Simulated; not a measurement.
# Straining Bi2Te3 (Tellurobismuthite): density functionals against G0W0, part 2 of 2

Wanted: gap changes of Bi2Te3 (Tellurobismuthite) under several strains (per length; ions relaxed at each).

A semilocal functional, HSE06 and G0W0, plane waves, PAW. Known limits of the many-body steps: not at the basis limit; model gap, bands may invert with spin-orbit coupling; mesh may overstate the screening; no spin-orbit coupling.

So far. Step 12 (Hydrostatic +1.5 %: G0W0): The gap on the mesh goes from 0.33 eV to 0.55 eV, a correction of +0.22 eV. Between the two edge states, bare exchange in place of the xc potential would open the gap by 3.30 eV, and correlation takes back 3.08 eV. Step 13 (Hydrostatic +1.5 %: HSE06): The gap stands +0.37 eV against PBE.

## (14) Uniaxial along z +1.0 %: relaxing the ions

This step: DFT, PBE, plane waves, PAW; PAW set soft_1.

The cell differs from the one that the last finished run ended in (a 10.633 → 10.575 Å, b 10.633 → 10.575 Å, c 10.633 → 10.575 Å, α 24.2 → 23.9°, β 24.2 → 23.9°, γ 24.2 → 23.9°).

Input file input.yaml:

```yaml
crystal:
  lattice:
    - [2.193, 1.2661291403, 10.2673233334]
    - [-2.193, 1.2661291403, 10.2673233334]
    - [0.0, -2.5322582807, 10.2673233334]
  atoms:
    - { symbol: Bi, position: [0.3999724715, 0.3999724715, 0.3999724715] }
    - { symbol: Bi, position: [0.6000275285, 0.6000275285, 0.6000275285] }
    - { symbol: Te, position: [0.0, 0.0, 0.0] }
    - { symbol: Te, position: [0.2097306504, 0.2097306504, 0.2097306504] }
    - { symbol: Te, position: [0.7902693496, 0.7902693496, 0.7902693496] }
kpoints:
  mp_grid: { grid: [6, 6, 6] }
hamiltonian:
  xc: pbe
  pseudopotentials: { kind: paw, paw: { folder: soft_1 } }
scf:
  occupations: { method: fermi_dirac, width: 0.02 }
relax:
  f_tol: 0.01
```

On the command line:

```
$ dft run input.yaml --threads 2 --pin off --max-ram 73728MiB --backend cuda --events-out ev --progress --plain --runs-dir out --devices 1 --max-vram 13GiB
```

Elapsed: 5.9 s, on 1 × NVIDIA H100 80GB HBM3 (shared by 6 runs) with 2 threads of AMD EPYC 7R13 (Zen 3), shared host; peak memory 1 GiB; 4.3 s of CPU time.

The steps of the relaxation:

| step | energy less that of the first step (eV) | largest force component (eV/Å) |
| --- | --- | --- |
| 1 | 0.0000 | 0.0873 |
| 2 | -0.0016 | 0.0329 |
| 3 | -0.0018 | 0.0047 |

Forces are held to the 12 operations that the run works with; a distortion that breaks them can't arise in this run.

The atoms that moved most (Å):

| atom | dx | dy | dz | length |
| --- | --- | --- | --- | --- |
| Te5 | 0.000 | 0.000 | -0.024 | 0.024 |
| Te4 | 0.000 | 0.000 | 0.024 | 0.024 |
| Bi1 | 0.000 | 0.000 | -0.011 | 0.011 |
| Bi2 | 0.000 | 0.000 | 0.011 | 0.011 |

Final coordinates:

```xyz
5
Lattice="2.1930 1.2661 10.2673 -2.1930 1.2661 10.2673 0.0000 -2.5323 10.2673" Properties=species:S:1:pos:R:3 pbc="T T T"
Bi    0.0000    0.0000   12.3091
Bi    0.0000    0.0000   18.4929
Te    0.0000    0.0000    0.0000
Te    0.0000    0.0000    6.4839
Te    0.0000    0.0000   24.3181
```

## (15) Uniaxial along z +1.0 %: PBE

Input file input.yaml:

```yaml
crystal:
  lattice:
    - [2.193, 1.2661291403, 10.2673233334]
    - [-2.193, 1.2661291403, 10.2673233334]
    - [0.0, -2.5322582807, 10.2673233334]
  atoms:
    - { symbol: Bi, position: [0.3996192447, 0.3996192447, 0.3996192447] }
    - { symbol: Bi, position: [0.6003807553, 0.6003807553, 0.6003807553] }
    - { symbol: Te, position: [0.0, 0.0, 0.0] }
    - { symbol: Te, position: [0.2105025148, 0.2105025148, 0.2105025148] }
    - { symbol: Te, position: [0.7894974852, 0.7894974852, 0.7894974852] }
kpoints:
  mp_grid: { grid: [6, 6, 6] }
  band_path:
    path:
      - [0.0, 0.0, 0.0]
      - [0.5, 0.5, 0.5]
      - [0.82299161, 0.17700839, 0.5]
      - [0.5, -0.17700839, 0.17700839]
      - [0.5, 0.0, 0.0]
      - [0.3385042, -0.3385042, 0.0]
      - [0.6614958, 0.0, 0.3385042]
      - [0.5, 0.0, 0.5]
    npoints: 1
hamiltonian:
  xc: pbe
  pseudopotentials: { kind: paw, paw: { folder: soft_1 } }
scf:
  occupations: { method: fermi_dirac, width: 0.02 }
  n_extra_bands: 5
output:
  eigenvalues: true
  forces: true
  stress: true
```

Run time: 6.9 s. Hardware: 1 × NVIDIA H100 80GB HBM3 (shared by 6 runs) with 2 threads; peak memory 0.96 GiB.

Numbers from this step:

```yaml
pressure: 1.660 GPa
gap: 0.3356 eV
valence_top_at: Γ
conduction_bottom_at: Γ
least_direct_gap: 0.3356 eV
```

The gap is direct, at Γ.

## (16) Uniaxial along z +1.0 %: G0W0

This step: G0W0 on PBE, plane waves, PAW; PAW set soft_1.

input.yaml, the sections that differ from step 15:

```yaml
kpoints:
  mp_grid: { grid: [4, 4, 4] }
scf:
  occupations: { method: fixed }
gw:
  n_empty_bands: 637
  ecut_chi: 140
  qp_bands: [v2, c2]
  qp_kpoints: band_edges
  screening: { model: contour_deformation }
# crystal, hamiltonian: as in step 15
# output: removed
```

It took 82 s on 1 × NVIDIA H100 80GB HBM3 (shared by 6 runs) with 2 threads; peak memory 2.6 GiB.

This step gave:

* bands summed: 676
* RPA ε∞ on this mesh (eigenvalues): 41.15, 41.15, 42.85
* plane waves in the screening matrix: 655
* G0W0 gap on the mesh: 0.5540 eV
* k of the valence top: 0, 0, 0
* k of the conduction bottom: 0, 0, 0
* starting gap on the mesh: 0.3404 eV
* least direct G0W0 gap on the computed points: 0.5540 eV

The gap on the mesh goes from 0.34 eV to 0.55 eV, a correction of +0.21 eV. Between the two edge states, bare exchange in place of the xc potential would open the gap by 3.18 eV, and correlation takes back 2.96 eV.

## (17) Uniaxial along z +1.0 %: HSE06

This step: DFT, HSE06, plane waves, PAW; PAW set soft_1.

Edit input.yaml of step 16 so:

```diff
@@ -13,4 +13,15 @@
   mp_grid: { grid: [4, 4, 4] }
+  band_path:
+    path:
+      - [0.0, 0.0, 0.0]
+      - [0.5, 0.5, 0.5]
+      - [0.82299161, 0.17700839, 0.5]
+      - [0.5, -0.17700839, 0.17700839]
+      - [0.5, 0.0, 0.0]
+      - [0.3385042, -0.3385042, 0.0]
+      - [0.6614958, 0.0, 0.3385042]
+      - [0.5, 0.0, 0.5]
+    npoints: 1
 hamiltonian:
-  xc: pbe
+  xc: hse06
   pseudopotentials: { kind: paw, paw: { folder: soft_1 } }
@@ -18,7 +29,4 @@
   occupations: { method: fixed }
-gw:
-  n_empty_bands: 637
-  ecut_chi: 140
-  qp_bands: [v2, c2]
-  qp_kpoints: band_edges
-  screening: { model: contour_deformation }
+  n_extra_bands: 5
+output:
+  eigenvalues: true
```

It took 43 s on 1 × NVIDIA H100 80GB HBM3 (shared by 6 runs) with 2 threads; peak memory 1.8 GiB.

This step gave:

| Property | Result |
| --- | --- |
| gap | 0.6962 eV |
| valence top at | Γ |
| conduction bottom at | Γ |
| least direct gap | 0.6962 eV |

The gap stands +0.36 eV against PBE.

## (18) Biaxial in xy -2.0 %: relaxing the ions

This step: DFT, PBE, plane waves, PAW; PAW set soft_1.

The cell differs from the one that the last finished run ended in (a 10.575 → 10.464 Å, b 10.575 → 10.464 Å, c 10.575 → 10.464 Å, α 23.9 → 23.7°, β 23.9 → 23.7°, γ 23.9 → 23.7°).

Input file input.yaml:

```yaml
crystal:
  lattice:
    - [2.14914, 1.2408065575, 10.1656666667]
    - [-2.14914, 1.2408065575, 10.1656666667]
    - [0.0, -2.4816131151, 10.1656666667]
  atoms:
    - { symbol: Bi, position: [0.3999724715, 0.3999724715, 0.3999724715] }
    - { symbol: Bi, position: [0.6000275285, 0.6000275285, 0.6000275285] }
    - { symbol: Te, position: [0.0, 0.0, 0.0] }
    - { symbol: Te, position: [0.2097306504, 0.2097306504, 0.2097306504] }
    - { symbol: Te, position: [0.7902693496, 0.7902693496, 0.7902693496] }
kpoints:
  mp_grid: { grid: [6, 6, 6] }
hamiltonian:
  xc: pbe
  pseudopotentials: { kind: paw, paw: { folder: soft_1 } }
scf:
  occupations: { method: fermi_dirac, width: 0.02 }
relax:
  f_tol: 0.01
```

It took 7.9 s on 1 × NVIDIA H100 80GB HBM3 (shared by 6 runs) with 2 threads; peak memory 1 GiB.

Relaxation path:

| step | energy less that of the first step (eV) | largest force component (eV/Å) |
| --- | --- | --- |
| 1 | 0.0000 | 0.2224 |
| 2 | -0.0054 | 0.1486 |
| 3 | -0.0081 | 0.0031 |
| 4 | -0.0081 | 0.0031 |

Forces are held to the 12 operations that the run works with; a distortion that breaks them can't arise in this run.

The atoms that moved most (Å):

| atom | dx | dy | dz | length |
| --- | --- | --- | --- | --- |
| Te4 | 0.000 | 0.000 | -0.043 | 0.043 |
| Te5 | 0.000 | 0.000 | 0.043 | 0.043 |
| Bi2 | 0.000 | 0.000 | -0.012 | 0.012 |
| Bi1 | 0.000 | 0.000 | 0.012 | 0.012 |

The relaxed structure:

```xyz
5
Lattice="2.1491 1.2408 10.1657 -2.1491 1.2408 10.1657 0.0000 -2.4816 10.1657" Properties=species:S:1:pos:R:3 pbc="T T T"
Bi    0.0000    0.0000   12.2102
Bi    0.0000    0.0000   18.2868
Te    0.0000    0.0000    0.0000
Te    0.0000    0.0000    6.3530
Te    0.0000    0.0000   24.1440
```

## (19) Biaxial in xy -2.0 %: PBE

Input file input.yaml:

```yaml
crystal:
  lattice:
    - [2.14914, 1.2408065575, 10.1656666667]
    - [-2.14914, 1.2408065575, 10.1656666667]
    - [0.0, -2.4816131151, 10.1656666667]
  atoms:
    - { symbol: Bi, position: [0.4003738956, 0.4003738956, 0.4003738956] }
    - { symbol: Bi, position: [0.5996261044, 0.5996261044, 0.5996261044] }
    - { symbol: Te, position: [0.0, 0.0, 0.0] }
    - { symbol: Te, position: [0.2083152131, 0.2083152131, 0.2083152131] }
    - { symbol: Te, position: [0.7916847869, 0.7916847869, 0.7916847869] }
kpoints:
  mp_grid: { grid: [6, 6, 6] }
  band_path:
    path:
      - [0.0, 0.0, 0.0]
      - [0.5, 0.5, 0.5]
      - [0.82299161, 0.17700839, 0.5]
      - [0.5, -0.17700839, 0.17700839]
      - [0.5, 0.0, 0.0]
      - [0.3385042, -0.3385042, 0.0]
      - [0.6614958, 0.0, 0.3385042]
      - [0.5, 0.0, 0.5]
    npoints: 1
hamiltonian:
  xc: pbe
  pseudopotentials: { kind: paw, paw: { folder: soft_1 } }
scf:
  occupations: { method: fermi_dirac, width: 0.02 }
  n_extra_bands: 5
output:
  eigenvalues: true
  forces: true
  stress: true
```

Elapsed: 4.2 s, on 1 × NVIDIA H100 80GB HBM3 (shared by 6 runs) with 2 threads; peak memory 0.96 GiB.

This step gave:

* pressure: 3.882 GPa
* gap: 0.3275 eV
* valence top at: Γ
* conduction bottom at: Γ
* least direct gap: 0.3275 eV

The gap is direct, at Γ.

## (20) Biaxial in xy -2.0 %: G0W0

This step: G0W0 on PBE, plane waves, PAW; PAW set soft_1.

input.yaml, the sections that differ from step 19:

```yaml
kpoints:
  mp_grid: { grid: [4, 4, 4] }
scf:
  occupations: { method: fixed }
gw:
  n_empty_bands: 637
  ecut_chi: 140
  qp_bands: [v2, c2]
  qp_kpoints: band_edges
  screening: { model: contour_deformation }
# crystal, hamiltonian: as in step 19
# output: removed
```

Elapsed: 67 s, on 1 × NVIDIA H100 80GB HBM3 (shared by 6 runs) with 2 threads; peak memory 2.5 GiB; 1.8 min of CPU time.

Numbers from this step:

| Quantity | Value |
| --- | --- |
| bands summed | 676 |
| RPA ε∞ on this mesh (eigenvalues) | 58.81, 59.31, 59.31 |
| plane waves in the screening matrix | 583 |
| G0W0 gap on the mesh | 0.5336 eV |
| k of the valence top | 0, 0, 0 |
| k of the conduction bottom | 0, 0, 0 |
| starting gap on the mesh | 0.3322 eV |
| least direct G0W0 gap on the computed points | 0.5336 eV |

The gap on the mesh goes from 0.33 eV to 0.53 eV, a correction of +0.20 eV. The program marks an edge row as in doubt. Between the two edge states, bare exchange in place of the xc potential would open the gap by 3.02 eV, and correlation takes back 2.81 eV.

## (21) Biaxial in xy -2.0 %: HSE06

This step: DFT, HSE06, plane waves, PAW; PAW set soft_1.

Edit input.yaml of step 20 so:

```diff
@@ -13,4 +13,15 @@
   mp_grid: { grid: [4, 4, 4] }
+  band_path:
+    path:
+      - [0.0, 0.0, 0.0]
+      - [0.5, 0.5, 0.5]
+      - [0.82299161, 0.17700839, 0.5]
+      - [0.5, -0.17700839, 0.17700839]
+      - [0.5, 0.0, 0.0]
+      - [0.3385042, -0.3385042, 0.0]
+      - [0.6614958, 0.0, 0.3385042]
+      - [0.5, 0.0, 0.5]
+    npoints: 1
 hamiltonian:
-  xc: pbe
+  xc: hse06
   pseudopotentials: { kind: paw, paw: { folder: soft_1 } }
@@ -18,7 +29,4 @@
   occupations: { method: fixed }
-gw:
-  n_empty_bands: 637
-  ecut_chi: 140
-  qp_bands: [v2, c2]
-  qp_kpoints: band_edges
-  screening: { model: contour_deformation }
+  n_extra_bands: 5
+output:
+  eigenvalues: true
```

It took 34 s on 1 × NVIDIA H100 80GB HBM3 (shared by 6 runs) with 2 threads; peak memory 1.8 GiB; 47 s of CPU time.

Numbers from this step:

```yaml
gap: 0.6675 eV
valence_top_at: Γ
conduction_bottom_at: Γ
least_direct_gap: 0.6675 eV
```

The gap stands +0.34 eV against PBE.

## (22) Uniaxial along x +1.5 %: relaxing the ions

This step: DFT, PBE, plane waves, PAW; PAW set soft_1.

The cell differs from the one that the last finished run ended in (α 23.7 → 24.3°, β 23.7 → 24.3°, γ 23.7 → 24.5°; other edges change by under 0.2 %).

Input file input.yaml:

```yaml
crystal:
  lattice:
    - [2.225895, 1.2661291403, 10.1656666667]
    - [-2.225895, 1.2661291403, 10.1656666667]
    - [0.0, -2.5322582807, 10.1656666667]
  atoms:
    - { symbol: Bi, position: [0.3999724715, 0.3999724715, 0.3999724715] }
    - { symbol: Bi, position: [0.6000275285, 0.6000275285, 0.6000275285] }
    - { symbol: Te, position: [0.0, 0.0, 0.0] }
    - { symbol: Te, position: [0.2097306504, 0.2097306504, 0.2097306504] }
    - { symbol: Te, position: [0.7902693496, 0.7902693496, 0.7902693496] }
kpoints:
  mp_grid: { grid: [6, 6, 6] }
hamiltonian:
  xc: pbe
  pseudopotentials: { kind: paw, paw: { folder: soft_1 } }
scf:
  occupations: { method: fermi_dirac, width: 0.02 }
relax:
  f_tol: 0.01
```

Run time: 10 s. Hardware: 1 × NVIDIA H100 80GB HBM3 (shared by 6 runs) with 2 threads; peak memory 1 GiB.

Relaxation path:

| step | energy less that of the first step (eV) | largest force component (eV/Å) |
| --- | --- | --- |
| 1 | 0.0000 | 0.0743 |
| 2 | -0.0015 | 0.0448 |
| 3 | -0.0018 | 0.0042 |
| 4 | -0.0018 | 0.0042 |

Forces are held to the 4 operations that the run works with; a distortion that breaks them can't arise in this run.

The atoms that moved most (Å):

| atom | dx | dy | dz | length |
| --- | --- | --- | --- | --- |
| Te4 | 0.000 | -0.017 | 0.018 | 0.024 |
| Te5 | 0.000 | 0.017 | -0.018 | 0.024 |
| Bi2 | 0.000 | -0.006 | 0.006 | 0.009 |
| Bi1 | 0.000 | 0.006 | -0.006 | 0.009 |

## (23) Uniaxial along x +1.5 %: PBE

Input file input.yaml:

```yaml
crystal:
  lattice:
    - [2.225895, 1.2661291403, 10.1656666667]
    - [-2.225895, 1.2661291403, 10.1656666667]
    - [0.0, -2.5322582807, 10.1656666667]
  atoms:
    - { symbol: Bi, position: [0.4006093752, 0.4006093752, 0.3981300702] }
    - { symbol: Bi, position: [0.5993906248, 0.5993906248, 0.6018699298] }
    - { symbol: Te, position: [0.0, 0.0, 0.0] }
    - { symbol: Te, position: [0.2081101314, 0.2081101314, 0.2147227792] }
    - { symbol: Te, position: [0.7918898686, 0.7918898686, 0.7852772208] }
kpoints:
  mp_grid: { grid: [6, 6, 6] }
  band_path:
    path:
      - [0.0, 0.0, 0.0]
      - [0.5, 0.5, 0.5]
      - [0.82299161, 0.17700839, 0.5]
      - [0.5, -0.17700839, 0.17700839]
      - [0.5, 0.0, 0.0]
      - [0.3385042, -0.3385042, 0.0]
      - [0.6614958, 0.0, 0.3385042]
      - [0.5, 0.0, 0.5]
    npoints: 1
hamiltonian:
  xc: pbe
  pseudopotentials: { kind: paw, paw: { folder: soft_1 } }
scf:
  occupations: { method: fermi_dirac, width: 0.02 }
  n_extra_bands: 5
output:
  eigenvalues: true
  forces: true
  stress: true
```

It took 9.7 s on 1 × NVIDIA H100 80GB HBM3 (shared by 6 runs) with 2 threads; peak memory 0.97 GiB; 10 s of CPU time.

Numbers from this step:

```yaml
pressure: 1.387 GPa
gap: 0.2644 eV
valence_top_at: Γ
conduction_bottom_at: Γ
least_direct_gap: 0.2644 eV
```

The gap is direct, at Γ.

## (24) Uniaxial along x +1.5 %: G0W0

This step: G0W0 on PBE, plane waves, PAW; PAW set soft_1.

input.yaml, the sections that differ from step 23:

```yaml
kpoints:
  mp_grid: { grid: [4, 4, 4] }
scf:
  occupations: { method: fixed }
gw:
  n_empty_bands: 637
  ecut_chi: 140
  qp_bands: [v2, c2]
  qp_kpoints: band_edges
  screening: { model: contour_deformation }
# crystal, hamiltonian: as in step 23
# output: removed
```

It took 4.6 min on 1 × NVIDIA H100 80GB HBM3 (shared by 6 runs) with 2 threads; peak memory 3.7 GiB; 8.2 min of CPU time.

This step gave:

- bands summed: 676
- RPA ε∞ on this mesh (eigenvalues): 42.92, 43.23, 53.12
- plane waves in the screening matrix: 659
- G0W0 gap on the mesh: 0.4738 eV
- k of the valence top: 0, 0, 0
- k of the conduction bottom: 0, 0, 0
- starting gap on the mesh: 0.2698 eV
- least direct G0W0 gap on the computed points: 0.4738 eV

The gap on the mesh goes from 0.27 eV to 0.47 eV, a correction of +0.20 eV. Between the two edge states, bare exchange in place of the xc potential would open the gap by 3.10 eV, and correlation takes back 2.90 eV.

## (25) Uniaxial along x +1.5 %: HSE06

This step: DFT, HSE06, plane waves, PAW; PAW set soft_1.

Edit input.yaml of step 24 so:

```diff
@@ -13,4 +13,15 @@
   mp_grid: { grid: [4, 4, 4] }
+  band_path:
+    path:
+      - [0.0, 0.0, 0.0]
+      - [0.5, 0.5, 0.5]
+      - [0.82299161, 0.17700839, 0.5]
+      - [0.5, -0.17700839, 0.17700839]
+      - [0.5, 0.0, 0.0]
+      - [0.3385042, -0.3385042, 0.0]
+      - [0.6614958, 0.0, 0.3385042]
+      - [0.5, 0.0, 0.5]
+    npoints: 1
 hamiltonian:
-  xc: pbe
+  xc: hse06
   pseudopotentials: { kind: paw, paw: { folder: soft_1 } }
@@ -18,7 +29,4 @@
   occupations: { method: fixed }
-gw:
-  n_empty_bands: 637
-  ecut_chi: 140
-  qp_bands: [v2, c2]
-  qp_kpoints: band_edges
-  screening: { model: contour_deformation }
+  n_extra_bands: 5
+output:
+  eigenvalues: true
```

Elapsed: 57 s, on 1 × NVIDIA H100 80GB HBM3 (shared by 6 runs) with 2 threads; peak memory 1.7 GiB; 74 s of CPU time.

Numbers from this step:

```
gap                  : 0.6159 eV
valence top at       : Γ
conduction bottom at : Γ
least direct gap     : 0.6159 eV
```

The gap stands +0.35 eV against PBE.

## (26) Gaps under strain

Gaps in eV; G0W0 is the start's gap plus the shift on one mesh and one count of bands for all cells.

| strain | PBE | G0W0@PBE | HSE06 | change, PBE | change, G0W0@PBE | change, HSE06 |
| --- | --- | --- | --- | --- | --- | --- |
| unstrained | 0.29 | 0.50 | 0.64 | - | - | - |
| hydrostatic +3.0 % | 0.37 | 0.62 | 0.77 | +0.078 | +0.127 | +0.124 |
| hydrostatic +1.5 % | 0.33 | 0.55 | 0.70 | +0.036 | +0.052 | +0.059 |
| uniaxial along z +1.0 % | 0.34 | 0.55 | 0.70 | +0.042 | +0.057 | +0.051 |
| biaxial in xy -2.0 % | 0.33 | 0.53 | 0.67 | +0.034 | +0.036 | +0.023 |
| uniaxial along x +1.5 % | 0.26 | 0.47 | 0.62 | −0.029 | −0.024 | −0.029 |

## (27) What came out

```
unstrained              : PBE 0.29, G0W0@PBE 0.50, HSE06 0.64 eV
hydrostatic +3.0 %      : PBE 0.37, G0W0@PBE 0.62, HSE06 0.77 eV
hydrostatic +1.5 %      : PBE 0.33, G0W0@PBE 0.55, HSE06 0.70 eV
uniaxial along z +1.0 % : PBE 0.34, G0W0@PBE 0.55, HSE06 0.70 eV
biaxial in xy -2.0 %    : PBE 0.33, G0W0@PBE 0.53, HSE06 0.67 eV
uniaxial along x +1.5 % : PBE 0.26, G0W0@PBE 0.47, HSE06 0.62 eV
```

Hydrostatic +3.0 %: the G0W0@PBE gap changes by +0.13 eV. Hydrostatic +1.5 %: the G0W0@PBE gap changes by +0.05 eV. Uniaxial along z +1.0 %: the G0W0@PBE gap changes by +0.06 eV. Biaxial in xy -2.0 %: the G0W0@PBE gap changes by +0.04 eV. The slope for hydrostatic strain is +0.042 eV for each per cent, between unstrained and hydrostatic +3.0 %. The slope for uniaxial z strain is +0.057 eV for each per cent, between unstrained and uniaxial along z +1.0 %. PBE misses the unstrained G0W0@PBE gap by −0.20 eV but its changes by 0.049 eV at most. HSE06 misses the unstrained G0W0@PBE gap by +0.15 eV but its changes by 0.014 eV at most. Levels are read on the mesh, at the zone's corners and at the band edges found on the unstrained path, so a valley that moves off them is missed. The count of screening plane waves jumps between cells, which leaves noise of a few hundredths of an eV in G0W0. Where an edge is built on 6p states of lead, bismuth or thallium, scalar-relativistic gaps usually stand too wide, by a few tenths to over one eV. With atoms this heavy and so narrow a gap, spin-orbit coupling can invert the bands. These scalar-relativistic gaps are then model values, not to be set against experiment, and a spin-orbit change taken from DFT can't simply be added. The RPA ε∞ on this mesh reaches over 25; with a narrow direct gap a coarse mesh can overstate it, and the correction is then too small. The program marks a band-edge row as in doubt, so the gap is less sure than its digits.

[Paths, hosts, dates, memory and timing lines, banners, echoed tables and standing remarks are left out of the program output.]

[Logs are printed without paths, hosts, clocks, repeated set-up lines and the standing remarks that a program may print on its own settings, such as how far it seeks lower states.]

[Runs of the session that timed out or met a known fault of the program may be left out.]

[Cells called generated may have been cut or substituted from an entry of the Crystallography Open Database or the Materials Project.]

[Hosts, paths, dates, database ids (printed as entryN), source tags and the programs' standing remarks are cut or masked in the printed files.]
